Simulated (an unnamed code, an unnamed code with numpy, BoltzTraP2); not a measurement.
# Carriers in BAs, part 2 of 2

How do electrons and holes move in BAs? Find the band edges, their curvature and the transport coefficients against doping.

unnamed code; DFT PBE, scalar-relativistic, plane waves, PAW.

So far, gap on the ground-state mesh (eV): step 2 (a first look on a coarse mesh) 1.28; step 3 (relaxing cell and atoms, k-mesh 10×10×10, smearing width 0.02 eV) 1.20; step 8 (k-mesh 10×10×10, smearing width 0.01 eV, other band count) 1.20.

**9. Boltzmann transport at constant relaxation time (continued)**

Mean of the diagonal. Seebeck coefficient against p-type doping:

```tsv
p-type doping (cm^-3)	300 K (μV/K)	600 K (μV/K)	900 K (μV/K)
1.0e17	700	790	482
1.0e18	502	592	633
3.0e18	409	497	546
1.0e19	309	394	443
3.0e19	223	301	349
1.0e20	135	202	248
3.0e20	65.5	121	163
1.0e21	31.1	60.8	88.6
```

Table of density of states by energy, zero at the valence-band maximum; read off at these points:

```tsv
energy (eV)	density of states (states/eV/cell)
-1.50	0.575
-1.40	0.528
-1.30	0.418
-1.20	0.392
-1.10	0.354
-1.00	0.346
-0.90	0.288
-0.80	0.244
-0.70	0.204
-0.60	0.185
-0.50	0.15
-0.40	0.122
-0.30	0.120
-0.20	0.091
-0.10	0.061
0.00	0.004
0.10	0
0.20	0
0.30	0
0.40	0
0.50	0
0.60	0
0.70	0
0.80	0
0.90	0
1.00	0
1.10	0
1.20	0
1.30	0.095
1.40	0.130
1.50	0.219
1.60	0.28
1.70	0.311
1.80	0.347
1.90	0.388
2.00	0.38
2.02	0.505
2.10	0.462
2.20	0.52
2.30	0.547
2.40	0.589
2.50	0.57
2.52	0.7
2.60	0.743
2.66	0.82
2.70	0.869
```

The hot, lightly doped rows show conduction by both carriers. Its onset is set by the gap, which a semilocal level does not get right.

Settings: bands on 24×24×24 points, 2526 star functions (5 a point), sums on 120×120×120; no shift of the gap.

The thermal density-of-states mass of electrons, 1.2 mₑ, agrees with 1.2 mₑ from the curvature and the valley count.

**10. The same bands in BoltzTraP2**

A public code on the same bands checks the own sums.

This step: DFT PBE, scalar-relativistic, plane waves, PAW; rigid bands, constant relaxation time (BoltzTraP2 26.3.1).

The run is started by

```console
$ btp2 -vv -n 2 interpolate -m 10 -e -0.2 -E 0.2 boltztrap.boltztrap
$ btp2 -vv -n 2 integrate interpolation.bt2 300:801:250
```

The job ended after 7.9 s (2 threads of AMD EPYC 9R45, shared host; peak memory 1.4 GiB; 10 s of CPU time).

Resolved: 1.6 or more steps of the interpolation mesh to the thermal or Fermi wavevector, and some 400 points in the thermal shell; interpolated between the rows of .condtens and .halltens to the stated doping; x, y and z agree. Transport, by row:

```tsv
T (K)	doping (cm^-3, + holes)	mu - E_VBM (eV)	S x (uV/K)	sigma/tau x (1/(Ω m s))	kappa_e/tau x (W/(m K s))	R_H xyz, B along z (cm³/C)	resolved by the mesh
300	-1.00e21	1.469	-40.4	7.53e19	5.59e14	-0.0048	yes
300	-3.00e20	1.327	-81.3	2.55e19	1.69e14	-0.0177	no
300	-1.00e20	1.257	-146.9	8.81e18	5.32e13	-0.0537	no
300	-3.00e19	1.21	-236.9	2.70e18	1.52e13	-0.178	yes
300	-1.00e19	1.177	-327.6	9.06e17	4.97e12	-0.532	yes
300	-1.00e18	1.115	-524.3	9.09e16	4.90e11	-5.3	yes
300	1.00e18	0.0761	500.6	1.00e17	6.22e11	5.67	no
300	1.00e19	0.0131	308.2	1.01e18	6.07e12	0.562	no
300	3.00e19	-0.0221	222.8	3.04e18	1.74e13	0.182	no
300	1.00e20	-0.0718	134	9.96e18	5.68e13	0.0513	no
300	3.00e20	-0.1508	63.4	2.81e19	1.85e14	0.0161	no
300	1.00e21	-0.3323	34.4	8.12e19	5.98e14	0.0044	yes
550	-1.00e21	1.46	-76.1	7.51e19	9.63e14	-0.00464	yes
550	-3.00e20	1.312	-136.5	2.48e19	2.82e14	-0.0172	yes
550	-1.00e20	1.228	-215.4	8.52e18	9.02e13	-0.0527	yes
550	-3.00e19	1.159	-313.1	2.59e18	2.65e13	-0.176	yes
550	-1.00e19	1.104	-405.9	8.66e17	8.77e12	-0.529	yes
550	-1.00e18	0.9929	-603.5	8.67e16	8.72e11	-5.3	yes
550	1.00e18	0.1924	580.7	9.75e16	9.23e11	5.21	yes
550	1.00e19	0.0812	383.3	9.73e17	9.24e12	0.518	yes
550	3.00e19	0.0247	290.7	2.91e18	2.78e13	0.171	yes
550	1.00e20	-0.0472	192.8	9.56e18	9.43e13	0.0499	yes
550	3.00e20	-0.1406	112.7	2.74e19	3.03e14	0.016	yes
550	1.00e21	-0.3267	56.2	8.14e19	1.03e15	0.00468	yes
800	-1.00e21	1.446	-108	7.42e19	1.33e15	-0.00452	yes
800	-3.00e20	1.286	-180.4	2.39e19	3.92e14	-0.0167	yes
800	-1.00e20	1.185	-264.5	8.19e18	1.28e14	-0.0512	yes
800	-3.00e19	1.093	-364.3	2.48e18	3.79e13	-0.172	yes
800	-1.00e19	1.014	-457.8	8.30e17	1.26e13	-0.516	yes
800	-1.00e18	0.8542	-654.6	8.31e16	1.38e12	-5.15	yes
800	1.00e18	0.3244	625.3	9.36e16	1.38e12	5.01	yes
800	1.00e19	0.1641	428.2	9.34e17	1.28e13	0.501	yes
800	3.00e19	0.0847	334.6	2.79e18	3.86e13	0.166	yes
800	1.00e20	-0.0109	234.4	9.19e18	1.31e14	0.0491	yes
800	3.00e20	-0.1219	149.9	2.66e19	4.10e14	0.016	yes
800	1.00e21	-0.3178	79.7	8.05e19	1.41e15	0.00471	yes
```

Where its mesh resolves the carriers it lies within 4 µV/K of the own sums, in the mean over directions.

**11. What came out**

```json
{
 "gap": "1.204 eV, indirect",
 "valence-band maximum": "Γ",
 "conduction-band minimum": "Γ–X at 0.80",
 "electron masses (mₑ)": "0.216, 0.216, 1.09",
 "electron valleys": "6",
 "hole masses along [100], from the top branch down (mₑ)": "0.237, 0.237, 0.213",
 "hole masses along [111], from the top branch down (mₑ)": "0.569, 0.569, 0.104",
 "Seebeck coefficient at 300 K, n-type 1e19 cm⁻³ (x, y, z)": "-329, -329, -329 µV/K",
 "Seebeck coefficient at 300 K, p-type 1e19 cm⁻³ (x, y, z)": "309, 309, 309 µV/K"
}
```

**Reading.** BAs has an indirect gap of 1.20 eV at this level, from Γ to Γ–X at 0.80, with conductivity masses of 0.29 mₑ (from the curvature) for electrons and 0.28 mₑ (thermal average) for holes. The conduction valley is strongly anisotropic: its heaviest mass is 5.0 times its lightest. The valence top is 3-fold degenerate, so holes have several branches whose masses depend on direction. Spin–orbit coupling, left out here, would split a branch off, which lowers the hole density of states and the p-type Seebeck coefficient. At 1e20 cm⁻³ and 300 K the power factor over τ is about equal for electrons and holes. At low doping and high temperature, carriers excited across this gap cut the Seebeck coefficient and raise the Lorenz number. BoltzTraP2 and the finer own interpolation differ by 1 µV/K in the median over 5 shared points, 3 at most. Between 1e17 and 1e18 cm⁻³ the Seebeck coefficient of holes falls by 198 µV/K, the (k/e) ln 10 = 198 µV/K a decade of a non-degenerate gas. Semilocal functionals usually give gaps that are too small, and light masses that are too light along with them. Spin–orbit coupling is left out, which can shift and split bands of the heavier elements.

Comparison with the measured values:

| quantity | measured | PBE |
| --- | --- | --- |
| band gap (direct gap) (eV) | 4.12 | 3.26 (-0.86 eV) |

Measured values from arxiv:1911.04914 (2019).

**Verdict.** The band gap is off by -0.86 eV: a clear miss. Local and semilocal functionals usually give gaps below the measured ones. An optical gap can lie under the band gap by the exciton's binding. Zero-point and thermal motion shift the measured gap.

[Launcher and loader lines and one remark on files are left out of these logs.]

[Logs are printed without paths, hosts, clocks, repeated set-up lines and the standing remarks that a program may print on its own settings, such as how far it seeks lower states.]

[Hosts, paths, dates, database ids (printed as entryN), source tags and the programs' standing remarks are cut or masked in the printed files.]
